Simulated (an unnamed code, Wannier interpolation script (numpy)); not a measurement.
**Strain and the Hall conductivities of PdRh**

How sensitive is the Hall response of PdRh to the lattice?

Main program and level: unnamed code; PBE, plane waves, spinors with spin–orbit coupling; Wannier interpolation.

Most raw output is cut from this account.

## Step 1: The structure

Symmetry: R-3m, No. 166, trigonal system. The conventional cell has a = 2.758 Å, b = 2.758 Å, c = 13.486 Å, α = 90.00°, β = 90.00°, γ = 120.00°. Nearest to Pd lie 6 Rh at 2.75 Å and 6 Pd at 2.76 Å. Nearest to Rh lie 6 Pd at 2.75 Å and 6 Rh at 2.76 Å. Farther neighbours are not listed.

Structure file:

```cif
data_structure
_symmetry_space_group_name_H-M 'P 1'
_symmetry_Int_Tables_number 1
_cell_length_a 4.7690
_cell_length_b 4.7690
_cell_length_c 4.7690
_cell_angle_alpha 33.620
_cell_angle_beta 33.620
_cell_angle_gamma 33.620
_cell_volume 29.62
loop_
_atom_site_label
_atom_site_type_symbol
_atom_site_fract_x
_atom_site_fract_y
_atom_site_fract_z
_atom_site_occupancy
Pd1 Pd 0.00000 0.00000 0.00000 1
Rh2 Rh 0.50000 0.50000 0.50000 1
```

The cell is taken from the Materials Project. The cell comes from a database of computed structures and need not be a phase that has been made.

## Step 2: SCF on spinors, the unnamed code

A spin Hall current needs spin–orbit coupling here, so the states are spinors from the start. The run fixes the density and the energy scale for the windows of the Wannier step. A path through the zone is solved too, as a test for the model.

Contents of input.yaml:

```yaml
crystal:
  lattice:
    - [1.3792149729, 0.7962901359, 4.4952460509]
    - [-1.3792149729, 0.7962901359, 4.4952460509]
    - [0.0, -1.5925802718, 4.4952460509]
  atoms:
    - { symbol: Pd, position: [0.0, 0.0, 0.0] }
    - { symbol: Rh, position: [0.5, 0.5, 0.5] }
kpoints:
  mp_grid: { grid: [9, 9, 9] }
  band_path:
    path:
      - [0.0, 0.0, 0.0]
      - [0.5, 0.5, 0.5]
      - [0.812414162, 0.187585838, 0.5]
      - [0.5, -0.187585838, 0.187585838]
      - [0.5, 0.0, 0.0]
      - [0.0, 0.0, 0.0]
    npoints: 15
scf:
  occupations: { method: fermi_dirac, width: 0.05 }
  n_extra_bands: 19
  max_iter: 120
hamiltonian:
  xc: pbe
magnetization:
  noncollinear: true
  spin_orbit: true
output:
  write_bands: true
  eigenvalues: true
checkpoint:
  write: ck
```

Run with:

```console
dft run input.yaml --threads 4 --pin off --max-ram 9216MiB --backend cpu --events-out ev --progress --plain --runs-dir out
```

Run time: 6.1 s. Hardware: 4 threads of Intel Xeon Platinum 8488C (Sapphire Rapids), shared host; peak memory 0.64 GiB.

This step gave:

- Fermi energy: 20.06 eV

The run, held to time reversal, converged; its Fermi energy lies at 20.06 eV on this program's zero.

## Step 3: The Wannier set

The dense sums are done on a tight-binding model made from this coarse mesh. The frozen window covers the Fermi energy, where the model has to be best; the outer window reaches high to give the trial orbitals states to project on.

Trial orbitals: Pd 5s, Pd 5p, Pd 4d, Rh 5s, Rh 5p and Rh 4d (36 spinor functions). The windows are counted from the Fermi energy of the run before: outer to 41.2 eV above it, frozen to 3.0 eV.

input.yaml, the sections that differ from step 2:

```yaml
kpoints:
  mp_grid: { grid: [9, 9, 9] }
checkpoint:
  read: ck
output:
  wannier:
    kmesh: [6, 6, 6]
    projections:
      - { species: Pd, l: s, shell: 5 }
      - { species: Pd, l: p, shell: 5 }
      - { species: Pd, l: d, shell: 4 }
      - { species: Rh, l: s, shell: 5 }
      - { species: Rh, l: p, shell: 5 }
      - { species: Rh, l: d, shell: 4 }
    seedname: w
    disentanglement: { window: [12.6, 61.31], frozen_window: [12.6, 23.06] }
# crystal, scf, hamiltonian, magnetization: as in step 2
```

Elapsed: 28 s, on 4 threads; peak memory 1.5 GiB; 79 s of CPU time.

The run wrote the overlaps, projections and energies for the next step.

## Step 4: Sums over the zone

The spin Berry curvature peaks sharply where spin–orbit coupling splits states near the Fermi energy, so the sum is repeated on finer meshes, and a temperature smooths the occupation step.

A script picks the subspace from the projections, lowers the spread by a short descent, and takes spin and orbital operators from the orthonormalised projections. Pairs of states closer than 0.02 eV are damped in the spin and orbital sums (the key broadening serves the optics alone). Meshes are rounded to multiples of the Wannier mesh, and the results are averaged over the point group, which imposes its zeros and equalities. The tops of the windows are set anew from the energies on the Wannier mesh. The key l_leaves_out drops the listed p shells from the orbital operator. 

Contents of berry.in:

```
seed = w
model = projections
fermi_energy = 20.06172
temperature = 300
threads = 4
electrons = 19
meshes = 18 18 18  36 36 36  54 54 54
reduce_mesh = true
outer_window = 12.6 60.97
frozen_window = 12.6 23.06
subspace_iterations = 15
spread_steps = 150
start = atomic
l_leaves_out = 2 5  # p shells of the metals
broadening = 0.1
bands_file = bands.tsv
path = 0 0 0  0.5 0.5 0.5  0.81241416 0.18758584 0.5  0.5 -0.18758584 0.18758584  0.5 0 -0  0 0 0
check_window = 1.5
```

Run with:

```console
python berry.py berry.in
```

Elapsed: 68 s, on 4 threads; peak memory 1 GiB; 2.5 min of CPU time.

The model follows the run's bands within 1.5 eV of the Fermi energy to 3.4 meV r.m.s. and 40 meV at worst, inside the 50 and 400 meV that were set as limits.

On the meshes from coarse to fine the spin Hall component z:xy at 300 K reads 956, 1018 and 1101 (hbar/e) S/cm. The last step changes it by about 8 %, in the same direction as the step before and not much less, so it is still drifting.

T = 300 K, mesh [54, 54, 54]. Table of spin Hall conductivity by shift of the Fermi energy, zero at the neutral filling; values in (hbar/e) S/cm:

| shift of the Fermi energy (eV) | z:xy | x:yz | y:zx |
| --- | --- | --- | --- |
| -1.50 | 58.8 | 66.2 | 78.6 |
| -1.40 | 143 | 230 | 167 |
| -1.35 | 121 | 285 | 202 |
| -1.25 | 36.3 | 321 | 259 |
| -1.20 | -37.6 | 284 | 243 |
| -1.10 | -26.1 | 120 | 102 |
| -1.00 | 171 | 129 | 134 |
| -0.95 | 217 | 166 | 177 |
| -0.85 | 300 | 231 | 253 |
| -0.75 | 386 | 311 | 353 |
| -0.70 | 428 | 345 | 409 |
| -0.60 | 610 | 446 | 534 |
| -0.55 | 730 | 526 | 595 |
| -0.45 | 971 | 671 | 700 |
| -0.35 | 1124 | 788 | 802 |
| -0.30 | 1109 | 822 | 854 |
| -0.20 | 974 | 959 | 1009 |
| -0.10 | 887 | 1144 | 1200 |
| -0.05 | 958 | 1240 | 1280 |
| 0.00 | 1101 | 1332 | 1334 |
| 0.05 | 1295 | 1364 | 1333 |
| 0.10 | 1471 | 1349 | 1296 |
| 0.20 | 1442 | 1295 | 1210 |
| 0.30 | 1349 | 1146 | 1063 |
| 0.35 | 1289 | 1036 | 967 |
| 0.45 | 1174 | 830 | 801 |
| 0.55 | 960 | 608 | 594 |
| 0.60 | 858 | 524 | 513 |
| 0.70 | 714 | 403 | 396 |
| 0.75 | 657 | 370 | 365 |
| 0.85 | 547 | 365 | 365 |
| 0.95 | 393 | 280 | 278 |
| 1.00 | 343 | 264 | 262 |
| 1.10 | 284 | 242 | 240 |
| 1.20 | 245 | 225 | 223 |
| 1.25 | 230 | 220 | 218 |
| 1.35 | 207 | 209 | 208 |
| 1.40 | 197 | 206 | 205 |
| 1.50 | 179 | 213 | 211 |

## Step 5: SCF on spinors, the unnamed code

The cell is changed (axial strain +0.040, counted from the unstrained cell), and the chain is run anew.

The cell differs from the one that the last finished run ended in (a 4.769 → 4.929 Å, b 4.769 → 4.929 Å, c 4.769 → 4.929 Å, α 33.6 → 31.9°, β 33.6 → 31.9°, γ 33.6 → 31.9°).

input.yaml, the sections that differ from step 3:

```yaml
crystal:
  lattice:
    - [1.35243155, 0.78082672, 4.67505589]
    - [-1.35243155, 0.78082672, 4.67505589]
    - [0.0, -1.56165344, 4.67505589]
  atoms:
    - { symbol: Pd, position: [0.0, 0.0, 0.0] }
    - { symbol: Rh, position: [0.5, 0.5, 0.5] }
kpoints:
  mp_grid: { grid: [9, 9, 9] }
  band_path:
    path:
      - [0.0, 0.0, 0.0]
      - [0.5, 0.5, 0.5]
      - [0.8147362661, 0.1852637339, 0.5]
      - [0.4999999999, -0.1852637337, 0.1852637338]
      - [0.5, 1.0e-10, -1.0e-10]
      - [0.0, 0.0, 0.0]
    npoints: 15
output:
  write_bands: true
  eigenvalues: true
checkpoint:
  write: ck
# scf, hamiltonian, magnetization: as in step 3
```

Run with:

```console
dft run input.yaml --threads 4 --pin off --max-ram 9216MiB --backend cpu --events-out ev --progress --plain --runs-dir out
```

Elapsed: 6 s, on 4 threads; peak memory 0.64 GiB; 23 s of CPU time.

Read from the output:

```yaml
fermi_energy: 20.08 eV
```

The run, held to time reversal, converged; its Fermi energy lies at 20.08 eV on this program's zero.

## Step 6: Wannier functions

The Wannier step is made anew for this run.

Trial orbitals: Pd 5s, Pd 5p, Pd 4d, Rh 5s, Rh 5p and Rh 4d (36 spinor functions). The windows are counted from the Fermi energy of the run before: outer to 41.2 eV above it, frozen to 3.0 eV.

input.yaml, the sections that differ from step 5:

```yaml
kpoints:
  mp_grid: { grid: [9, 9, 9] }
checkpoint:
  read: ck
output:
  wannier:
    kmesh: [6, 6, 6]
    projections:
      - { species: Pd, l: s, shell: 5 }
      - { species: Pd, l: p, shell: 5 }
      - { species: Pd, l: d, shell: 4 }
      - { species: Rh, l: s, shell: 5 }
      - { species: Rh, l: p, shell: 5 }
      - { species: Rh, l: d, shell: 4 }
    seedname: w
    disentanglement: { window: [12.6, 61.33], frozen_window: [12.6, 23.08] }
# crystal, scf, hamiltonian, magnetization: as in step 5
```

Elapsed: 28 s, on 4 threads; peak memory 1.5 GiB; 81 s of CPU time.

The run wrote the overlaps, projections and energies for the next step.

## Step 7: Berry-phase sums

The script again builds its own model from the overlaps and sums it.

Contents of berry.in:

```
seed = w
model = projections
fermi_energy = 20.07530
temperature = 300
threads = 4
electrons = 19
meshes = 18 18 18  36 36 36  54 54 54
reduce_mesh = true
outer_window = 12.6 60.45
frozen_window = 12.6 23.08
subspace_iterations = 15
spread_steps = 150
start = atomic
broadening = 0.05
bands_file = bands.tsv
path = 0 0 0  0.5 0.5 0.5  0.81473627 0.18526373 0.5  0.5 -0.18526373 0.18526373  0.5 1e-10 -1e-10  0 0 0
check_window = 1.5
```

Run with:

```console
python berry.py berry.in
```

The job ended after 67 s (4 threads; peak memory 1 GiB).

The model follows the run's bands within 1.5 eV of the Fermi energy to 5.0 meV r.m.s. and 59 meV at worst, inside the 50 and 400 meV that were set as limits.

On the meshes from coarse to fine the spin Hall component z:xy at 300 K reads 838, 850 and 941 (hbar/e) S/cm. The last step changes it by about 10 %.

## Step 8: Self-consistent run, the unnamed code

The cell is changed (volume strain -0.030, counted from the unstrained cell), and the chain is run anew.

The cell differs from the one that the last finished run ended in (a 4.929 → 4.721 Å, b 4.929 → 4.721 Å, c 4.929 → 4.721 Å, α 31.9 → 33.6°, β 31.9 → 33.6°, γ 31.9 → 33.6°).

input.yaml, the sections that differ from step 6:

```yaml
crystal:
  lattice:
    - [1.36528256, 0.78824625, 4.44983642]
    - [-1.36528256, 0.78824625, 4.44983642]
    - [0.0, -1.5764925, 4.44983642]
  atoms:
    - { symbol: Pd, position: [0.0, 0.0, 0.0] }
    - { symbol: Rh, position: [0.5, 0.5, 0.5] }
kpoints:
  mp_grid: { grid: [9, 9, 9] }
  band_path:
    path:
      - [0.0, 0.0, 0.0]
      - [0.5, 0.5, 0.5]
      - [0.8124141625, 0.1875858375, 0.5]
      - [0.5000000006, -0.1875858386, 0.187585838]
      - [0.5000000002, -7.0e-10, 5.0e-10]
      - [0.0, 0.0, 0.0]
    npoints: 15
output:
  write_bands: true
  eigenvalues: true
checkpoint:
  write: ck
# scf, hamiltonian, magnetization: as in step 6
```

Run with:

```console
dft run input.yaml --threads 4 --pin off --max-ram 9216MiB --backend cpu --events-out ev --progress --plain --runs-dir out
```

The job ended after 5.9 s (4 threads; peak memory 0.64 GiB).

Read from the output:

```
Fermi energy : 20.89 eV
```

The run, held to time reversal, converged; its Fermi energy lies at 20.89 eV on this program's zero.

## Step 9: Overlaps and projections

Trial orbitals: Pd 5s, Pd 5p, Pd 4d, Rh 5s, Rh 5p and Rh 4d (36 spinor functions). The windows are counted from the Fermi energy of the run before: outer to 42.1 eV above it, frozen to 3.0 eV.

input.yaml, the sections that differ from step 8:

```yaml
kpoints:
  mp_grid: { grid: [9, 9, 9] }
checkpoint:
  read: ck
output:
  wannier:
    kmesh: [6, 6, 6]
    projections:
      - { species: Pd, l: s, shell: 5 }
      - { species: Pd, l: p, shell: 5 }
      - { species: Pd, l: d, shell: 4 }
      - { species: Rh, l: s, shell: 5 }
      - { species: Rh, l: p, shell: 5 }
      - { species: Rh, l: d, shell: 4 }
    seedname: w
    disentanglement: { window: [13.19, 62.98], frozen_window: [13.19, 23.89] }
# crystal, scf, hamiltonian, magnetization: as in step 8
```

Wall time 28 s (4 threads); peak memory 1.5 GiB; 80 s of CPU time.

The run wrote the overlaps, projections and energies for the next step.

## Step 10: Interpolation on dense meshes

Contents of berry.in:

```
seed = w
model = projections
fermi_energy = 20.88575
temperature = 300
threads = 4
electrons = 19
meshes = 18 18 18  36 36 36  54 54 54
reduce_mesh = true
outer_window = 13.19 62.26
frozen_window = 13.19 23.89
subspace_iterations = 15
spread_steps = 150
start = atomic
l_leaves_out = 2 5  # p shells of the metals
broadening = 0.05
bands_file = bands.tsv
path = 0 0 0  0.5 0.5 0.5  0.81241416 0.18758584 0.5  0.5 -0.18758584 0.18758584  0.5 -7e-10 5e-10  0 0 0
check_window = 1.5
```

Run with:

```console
python berry.py berry.in
```

The job ended after 67 s (4 threads; peak memory 1 GiB).

The model follows the run's bands within 1.5 eV of the Fermi energy to 4.1 meV r.m.s. and 48 meV at worst, inside the 50 and 400 meV that were set as limits.

On the meshes from coarse to fine the spin Hall component z:xy at 300 K reads 916, 968 and 1066 (hbar/e) S/cm. The last step changes it by about 9 %, in the same direction as the step before and not much less, so it is still drifting.

## Step 11: Trends

| run | spin Hall conductivity ((hbar/e) S/cm) | miss along the path near the Fermi energy, r.m.s. (eV) | core-minutes |
| --- | --- | --- | --- |
| unstrained | 1101 | 0.00343 | 6.8 |
| axial strain +0.040 | 941 | 0.00500 | 6.7 |
| volume strain -0.030 | 1066 | 0.00408 | 6.7 |

The runs together, line z:xy. Spin Hall conductivity, z:xy against shift of the Fermi energy, zero at the neutral filling; values in (hbar/e) S/cm:

| shift of the Fermi energy (eV) | unstrained | axial strain +0.040 | volume strain -0.030 |
| --- | --- | --- | --- |
| -1.50 | 58.8 | -37.8 | 135 |
| -1.35 | 121 | 277 | 82.9 |
| -1.20 | -37.6 | 449 | -106 |
| -1.05 | 85.3 | -93.5 | 164 |
| -0.95 | 217 | 74.2 | 233 |
| -0.80 | 352 | 238 | 356 |
| -0.65 | 499 | 360 | 542 |
| -0.50 | 852 | 535 | 890 |
| -0.35 | 1124 | 784 | 1112 |
| -0.20 | 974 | 804 | 934 |
| -0.05 | 958 | 841 | 929 |
| 0.00 | 1101 | 941 | 1066 |
| 0.05 | 1295 | 1066 | 1248 |
| 0.20 | 1442 | 1404 | 1408 |
| 0.35 | 1289 | 1348 | 1253 |
| 0.50 | 1069 | 1311 | 1096 |
| 0.65 | 780 | 853 | 801 |
| 0.80 | 604 | 684 | 633 |
| 0.95 | 393 | 640 | 456 |
| 1.05 | 310 | 471 | 336 |
| 1.20 | 245 | 292 | 259 |
| 1.35 | 207 | 229 | 216 |
| 1.50 | 179 | 194 | 186 |

The three components z:xy, x:yz and y:zx, in (ħ/e) S/cm:

| run | z:xy | x:yz | y:zx |
| --- | --- | --- | --- |
| unstrained | 1101 | 1332 | 1334 |
| axial strain +0.040 | 941 | 1354 | 1317 |
| volume strain -0.030 | 1066 | 1296 | 1300 |

## Step 12: Summary of results

- spin Hall conductivity z:xy, unstrained: 1101 (hbar/e) S/cm
- spin Hall conductivity z:xy, axial strain +0.040: 941 (hbar/e) S/cm
- spin Hall conductivity z:xy, volume strain -0.030: 1066 (hbar/e) S/cm

In words: The component that moves most, z:xy, spans 941 to 1101 (ħ/e) S/cm over the 3 runs whose values stand. Atoms moved with the cell and were not relaxed. The key l_leaves_out is set in some of the runs alone, so the orbital Hall values in their logs rest on different operators. Axial strain changes the main axis by the stated share at fixed volume. Only the intrinsic part is computed; wherever there are carriers, scattering adds side-jump and skew parts of either sign. The cell comes from a database of computed structures and need not be a phase that has been made.

[Logs and program files are shortened in this print: banners, set-up blocks, solver, clock and traceback lines can be left out without a mark of their own.]

[Logs are printed without paths, hosts, clocks, repeated set-up lines and the standing remarks that a program may print on its own settings, such as how far it seeks lower states.]

[Hosts, paths, dates, database ids (printed as entryN), source tags and the programs' standing remarks are cut or masked in the printed files.]

[Where a cell is said to come from a database of computed structures, the database is the Materials Project.]

[Lattice constants of own cells that a recipe calls measured were typed without a cited source.]
